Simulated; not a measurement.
# V_Li-H2 (+1) in a 54-atom cell of LiF (Fm-3m), part 2 of 2

Aim: the structure, spin and electronic states of V_Li-H2 in LiF (Fm-3m) with charge +1. The model is a cell of 54 host atoms with 1 Li taken out and 2 H put in.

Plane-wave PAW DFT, PBEsol; relaxation and single points of a defect supercell at fixed charge in a uniform background.

So far. Step 2 (Relaxing the atoms, PBEsol): Among the atoms that came to bonding distance: F50–H55 1.16 Å (from 2.25); F46–H54 1.16 Å (from 2.25).

### Step 3. Single point

Level of this step: plane-wave PAW DFT, PBEsol; single point of a charged defect supercell on the structure relaxed with PBEsol; PAW set soft_1.

The relaxed structure is kept and the sampling changed to a 2×2×2 shifted mesh. This run also reports how far each state near the gap is spread.

The sampling is now a 2×2×2 shifted mesh.

File qp1.point/input.yaml:

```yaml
crystal:
  checkpoint: "../qp1.relax.run"
  host: checkpoint
total_charge: 1
basis:
  ecutwfc: 420
  xc_grid: 2
hamiltonian:
  xc: pbesol
  pseudopotentials: { kind: paw, paw: { folder: soft_1 }, xc_functional: pbe }
kpoints:
  mp_grid: { grid: [2, 2, 2], shift: [0.5, 0.5, 0.5] }
scf:
  occupations: { method: fermi_dirac, width: 0.01 }
  max_iter: 100
output:
  forces: true
  eigenvalues: true
  charged_corrections:
    epsilon: 2.09
    static_epsilon: 9.46
    defect_position: [0.666667, 0.666667, 0.333333]
  eigenstates: { localisation: true }
  populations: true
  band_densities: [{ bands: [v1, v1] }, { bands: [c1, c1] }]
  write_density: true
  write_potential: true
  volumetric_format: npy
  elf: true
checkpoint:
  read: "../qp1.relax.run"
  write: "../qp1.point.run"
  compress: false
  write_wavefunctions: false
  write_every: 100000
```

Command:

```bash
$ dft run input.yaml --threads 4 --pin off --max-ram 7536MiB --backend cpu --events-out ev --progress --plain --runs-dir out
```

Numbers of over 12 decimals in the logs are rounded to 6 here.

The log of the run:

```text
[...]
crystal.checkpoint: the structure is that of <dir>, a `relax` run, at its step 8: its result, under pbesol at a charge of 1 e; 55 atoms read, 0 with a starting moment; crystal.structure_sha256 for this input is
[...]
Crystal: 55 atoms, lattice volume = 434.138 Å³
Basis set: ecut = 420 eV, 8441 PW (Γ), exchange–correlation on 120×120×120 points (8 copies of the dense FFT grid, shifted against one another)
Bands: 189, of which v1, the nominal top of the filled ones, is band 134 counted from 1 (133 counted from 0)
Symmetry: 1 space group operations
[...]
k-points: 4 of 8 (time reversal used)
[...]
SCF iter   6: F=-27006.446554 eV  HF=-27006.446554 eV  |F-HF|=6.77e-10  |Δ(HF+E_count)|=   1.70e-8  Δρ=1.90e-6  dr2=9.84e-9  ethr=3.73e-11  ⟨swp⟩=7.0  Hψ=3576  notcnv=0
SCF 1 converged in 6 iterations: F = -27006.446554 eV  dr2 = 9.84e-9
[...]
SCF converged after 6 iterations
Free energy (F): -27006.446554 eV
[...]
Internal energy: -27006.446554 eV  (E = F + TS)
E sigma→0 (E₀):  -27006.446554 eV
Fermi energy:    5.398101 eV
[...]
--- Forces (eV/Å), atoms counted from 1 ---
  atom   1  Li    -0.00155408    -0.00178958    -0.00303622
  atom   2  F      0.00091901    -0.00028380     0.00146671
  [... 12 atoms left out ...]
  atom  15  Li    -0.00176355    -0.00237560    -0.00226621
  [... 12 atoms left out ...]
  atom  28  F     -0.00812905    -0.01658210    -0.02299384
  [... 3 atoms left out ...]
  atom  32  F     -0.00887700    -0.02246991    -0.01648896
  [... 1 atom left out ...]
  atom  34  F     -0.00966114    -0.00624869    -0.00633401
  [... 4 atoms left out ...]
  atom  39  Li    -0.00168900    -0.00029143     0.00039871
  [... 4 atoms left out ...]
  atom  44  F      0.00997305     0.00643025     0.00629165
  [... 1 atom left out ...]
  atom  46  F      0.00947653     0.02148391     0.01656602
  [... 3 atoms left out ...]
  atom  50  F      0.00991598     0.01574618     0.02152287
  [... 3 atoms left out ...]
  atom  54  H      0.00030407    -0.00764625     0.00678161
  atom  55  H      0.00025897     0.00678062    -0.00659888
  max |Σ_I F_I| component: 1.63e-5 eV/Å
--- Charged-cell corrections in eV (Makov–Payne, q = +1.000 e, ε = 2.090 of the electrons, 9.460 with the ions) ---
[...]
E_corr1          = +1.314032  (monopole, q²α_M/2εL)
  F Makov-Payne    = n/a  (the rows are of the electrons' constant alone; dft place-levels tells what screens the charge)
[...]
--- Band table (eV) ---
[...]
[... further k-points left out ...]
--- Löwdin populations: 55 sites ---
  site symbol       q [e]
     0     Li      2.2129
     1      F      7.7163
  [... 12 atoms left out ...]
    14     Li      2.2139
  [... 12 atoms left out ...]
    27      F      7.5417
  [... 3 atoms left out ...]
    31      F      7.5417
  [... 1 atom left out ...]
    33      F      7.7251
  [... 4 atoms left out ...]
    38     Li      2.2181
  [... 4 atoms left out ...]
    43      F      7.7251
  [... 1 atom left out ...]
    45      F      7.5421
  [... 3 atoms left out ...]
    49      F      7.5421
  [... 3 atoms left out ...]
    53      H      0.5740
    54      H      0.5740
  spilling = 0.005769 (of n_electrons = 268.000000)
--- Band densities, each state counted as filled ---
  window                                       electrons  max residual (eV)  cut levels
  bands: [v1, v1]                               2.000000             2.6e-9           0
  bands: [c1, c1]                               2.000000             4.5e-4           0
```

Elapsed: 31 s, on 4 threads of Arm Neoverse V1, shared host; peak memory 1.7 GiB.

Reading the cycles: dr2 is the Hartree energy of the density residual (eV), the measure of convergence; HF is the Harris–Foulkes estimate of the energy, which meets the free energy F at convergence.

Under PBEsol at a 2×2×2 shifted mesh the largest force component on this structure is 0.02 eV/Å.

States next to the filling edge at the first k-point, on the run's own zero (eigenstates.tsv). The participation number counts the atoms that a state is spread over, of 55; bands count from 0.

| spin | band | energy (eV) | occupation | participation | largest share on | share |
| --- | --- | --- | --- | --- | --- | --- |
| both | 128 | 0.842 | 2.00 | 15.0 | F34 | 0.12 |
| both | 129 | 0.865 | 2.00 | 14.0 | F8 | 0.08 |
| both | 130 | 0.900 | 2.00 | 11.1 | F34 | 0.19 |
| both | 131 | 0.941 | 2.00 | 12.7 | F34 | 0.14 |
| both | 132 | 0.950 | 2.00 | 13.5 | F44 | 0.17 |
| both | 133 | 0.971 | 2.00 | 23.1 | F44 | 0.06 |
| both | 134 | 9.797 | 0.00 | 40.1 | H54 | 0.06 |
| both | 135 | 11.058 | 0.00 | 48.2 | F50 | 0.03 |
| both | 136 | 11.111 | 0.00 | 33.2 | Li33 | 0.06 |
| both | 137 | 11.541 | 0.00 | 47.9 | F6 | 0.04 |
| both | 138 | 11.666 | 0.00 | 49.7 | F26 | 0.03 |

Under PBEsol at the first k-point of a 2×2×2 shifted mesh, the highest filled state is spread over 23 of 55 atoms, and the lowest empty one, 8.83 eV above it, is spread over 40 of 55 atoms.

Löwdin populations of the atoms near the centre, and their excess over far atoms of the same element, which can also hold differences between inequivalent host sites (the log counts sites from 0):

| atom | distance from the centre (Å) | electrons | excess |
| --- | --- | --- | --- |
| H55 | 1.14 | 0.574 | - |
| H54 | 1.14 | 0.574 | - |
| F50 | 1.75 | 7.542 | -0.175 |
| F46 | 1.75 | 7.542 | -0.175 |
| F32 | 1.78 | 7.542 | -0.176 |
| F28 | 1.78 | 7.542 | -0.176 |
| F34 | 2.18 | 7.725 | 0.008 |
| F44 | 2.18 | 7.725 | 0.008 |

Smooth density of the highest filled band in the bc plane at fractional x = 0.667, through the centre, with atoms of Li and H within 0.45 Å of it.

Values in units of 1e-3 Å⁻³, 13 rows by 16 columns, each cell a mean:
```
0.0 0.0 0.1 0.2 0.1 0.1 0.3 0.4 0.5 0.2 0.1 0.4 0.3 0.5 0.4 0.1
0.1 0.1 0.1 0.2 0.2 0.2 0.4 0.3 0.5 0.5 0.2 0.3 0.3 0.3 0.7 0.4
0.2 0.2 0.1 0.0 0.1 0.1 0.5 0.5 0.2 0.4 0.3 0.2 0.5 0.3 0.4 0.5
0.0 0.1 0.2 0.1 0.0 0.0 0.2 0.4 0.4 0.3 0.3 0.1 0.3 0.4 0.3 0.4
0.2 0.3 0.4 0.3 0.1 0.0 0.0 0.1 0.2 0.1 0.1 0.3 0.3 0.4 0.2 0.1
0.2 0.3 0.4 0.7 0.4 0.1 0.1 0.1 0.4 0.4 0.2 0.5 0.4 0.6 0.7 0.3
0.3 0.5 0.2 0.3 0.5 0.3 0.2 0.2 0.2 0.3 0.2 1.0 1.4 0.4 0.5 0.5
0.1 0.3 0.4 0.3 0.4 0.2 0.1 0.4 0.2 0.1 0.1 0.6 1.5 1.3 0.5 0.3
0.2 0.2 0.2 0.2 0.2 0.2 0.2 0.4 0.4 0.2 0.0 0.1 0.3 0.4 0.3 0.1
0.3 0.3 0.4 0.5 0.2 0.1 0.4 0.9 1.8 1.5 0.4 0.1 0.1 0.3 0.4 0.1
0.3 0.4 0.2 0.5 0.6 0.3 0.5 0.3 1.0 1.8 0.8 0.1 0.2 0.2 0.4 0.2
0.2 0.5 0.5 0.3 0.4 0.2 0.3 0.6 0.3 0.6 0.5 0.1 0.4 0.2 0.1 0.1
0.0 0.1 0.3 0.3 0.3 0.1 0.1 0.3 0.3 0.2 0.3 0.0 0.2 0.2 0.1 0.0
```
Columns run along b (8.5 Å), rows up along c (8.5 Å). Atoms in or near the plane, at fractional coordinates: Li at (0.02, 0.98), Li at (0.00, 0.34), Li at (0.00, 0.66), Li at (0.34, 0.00), Li at (0.33, 0.32), Li at (0.31, 0.69), Li at (0.66, 0.00), Li at (0.68, 0.67), H at (0.53, 0.47), H at (0.80, 0.20).

Smooth density of the lowest empty band in the bc plane at fractional x = 0.667, through the centre, with atoms of Li and H within 0.45 Å of it.

Ten steps, logarithmic in the rise over the least value, from '0' (0.00 Å⁻³) to '9' (0.11 Å⁻³), each cell a mean:
```
441011102112210331333332
231001110111111110233332
100000111122111111122222
100000011222111111122222
110000011222211111112221
111000111233321001111111
011100342233331221122111
201111243344432242122212
211122223344444332012211
111222334454434432122221
211222334456544444322122
221222334457875554432222
221112334446998655433221
111111233445899876544310
211111012444688887654322
420111133344568888755433
210111134234567888865443
211111111123456788985444
332111111123345678997434
433211122222334556898544
433222122222233444567644
433221111222222344445554
322221111122211234444443
311211023112211432444443
```
Columns run along b (8.5 Å), rows up along c (8.5 Å). Atoms in or near the plane, at fractional coordinates: Li at (0.02, 0.98), Li at (0.00, 0.34), Li at (0.00, 0.66), Li at (0.34, 0.00), Li at (0.33, 0.32), Li at (0.31, 0.69), Li at (0.66, 0.00), Li at (0.68, 0.67), H at (0.53, 0.47), H at (0.80, 0.20).

Valence density in the bc plane at fractional x = 0.667, through the centre, with atoms of Li and H within 0.45 Å of it. It is the smooth field of the valence electrons, not physical close to the nuclei.

Ten steps, logarithmic in the rise over the least value, from '_' (0.0 e/Å³) to '@' (7.0 e/Å³), each cell a mean:
```
@@@@++........**@@##::__..__::##@@##..__......**
**##++..........====..........::++==..........::
..--::..........__..__..........................
................__..............__..............
__..............__..............__..............
..........::++++::........__..::..__..........::
**::......::%%@@##........__--####--__......++##
@@**..__....##@@@@==__....__--%%@@##..______++@@
@@##::......::**##==..........**@@%%--......::##
++==..................::::::....====::........::
__..__..............::--==--::..______..........
__................::--==++==--::______..........
__............__..::--==++++--::..____..........
..__......__........::--====--..____________::--
##--__......==**++....::::::::..____________==%%
@@##..______++@@@@**........__________..____==%%
%%##::......::##@@##::____________....::::....**
==--..........--**++..____________::--==--::....
______........____..........____..::==++==--::..
__..............__..........____..::==++++==--..
..............____..........____..::--====--::..
__........__::--............::::....::----::....
==::......__==####::........++##**::..::::....==
@@##::______==@@@@##..____..++@@@@++__......::##
```
Columns run along b (8.5 Å), rows up along c (8.5 Å). Atoms in or near the plane, at fractional coordinates: Li at (0.02, 0.98), Li at (0.00, 0.34), Li at (0.00, 0.66), Li at (0.34, 0.00), Li at (0.33, 0.32), Li at (0.31, 0.69), Li at (0.66, 0.00), Li at (0.68, 0.67), H at (0.53, 0.47), H at (0.80, 0.20).

From the caveats of place-levels on the PBEsol run of this state at a 2×2×2 shifted mesh, each cut to its opening words:

- charge +1: it parts from the run at its places by a charge that spreads by about 2 Å along one vector (1.2 Å or more is wide), by its potential at epsilon 2.09, taken for [...]
- charge +1: its alignment with the host at atomic sites is doubtful: the cell is too small to show whether the defect's potential has decayed: take a larger one

### Step 4. Summary of results

```json
{
  "charge": "+1",
  "total moment": "none, the run has no spin polarisation",
  "energy gained in the first finished relaxation of this state as set up": "3.24 eV, from the start as set up",
  "largest displacement from the places given at the start": "0.81 Å",
  "atoms nearest to the centre": "H 1.14, H 1.14, F 1.75, F 1.75, F 1.78, F 1.78 Å",
  "highest filled state at the first k-point": "spread over 23 of 55 atoms",
  "lowest empty state at the first k-point": "8.83 eV above it, spread over 40 of 55 atoms"
}
```

What this shows: At charge +1 the cell relaxes by 3.24 eV from its start (a figure that depends in part on that start) in its first finished relaxation; after the last one (PBEsol) atoms stand up to 0.81 Å from the places given at the start; at the first k-point the highest filled state is spread over 23 of 55 atoms and the lowest empty one lies 8.83 eV above it. place-levels (PBEsol) holds charge +1 at 0 μB (lowest) and 2 μB (5.85 eV over the lowest), and puts (+2/+1) at 0.00 eV (with band filling) and (+1/0) at 5.71 eV above the valence top, with a gap of 9.06 eV. The energy fell by 3.237 eV from the randomly displaced start; against the sites as typed, H54 ends farthest off, by 0.81 Å, once the mean shift is taken out. Against a neutral run at the same places, place-levels reads the difference in charge as wide (1.95 Å where it is widest against the cell, wide from 1.20 Å); the carrier so read can be that of either run. What this leaves open: the images are only 8.5 Å apart; PBEsol makes the gap too small and tends to spread out bound carriers.

[Logs are printed without paths, hosts, clocks, repeated set-up lines and the standing remarks that a program may print on its own settings, such as how far it seeks lower states.]

[Hosts, paths, dates, database ids (printed as entryN), source tags and the programs' standing remarks are cut or masked in the printed files.]

[A defect's name tells the site on which it was built; relaxed atoms can leave that site.]

[For some hosts the program warned that the k-mesh of the response run may be too coarse for force constants and the static dielectric constant; such warnings are not shown here.]
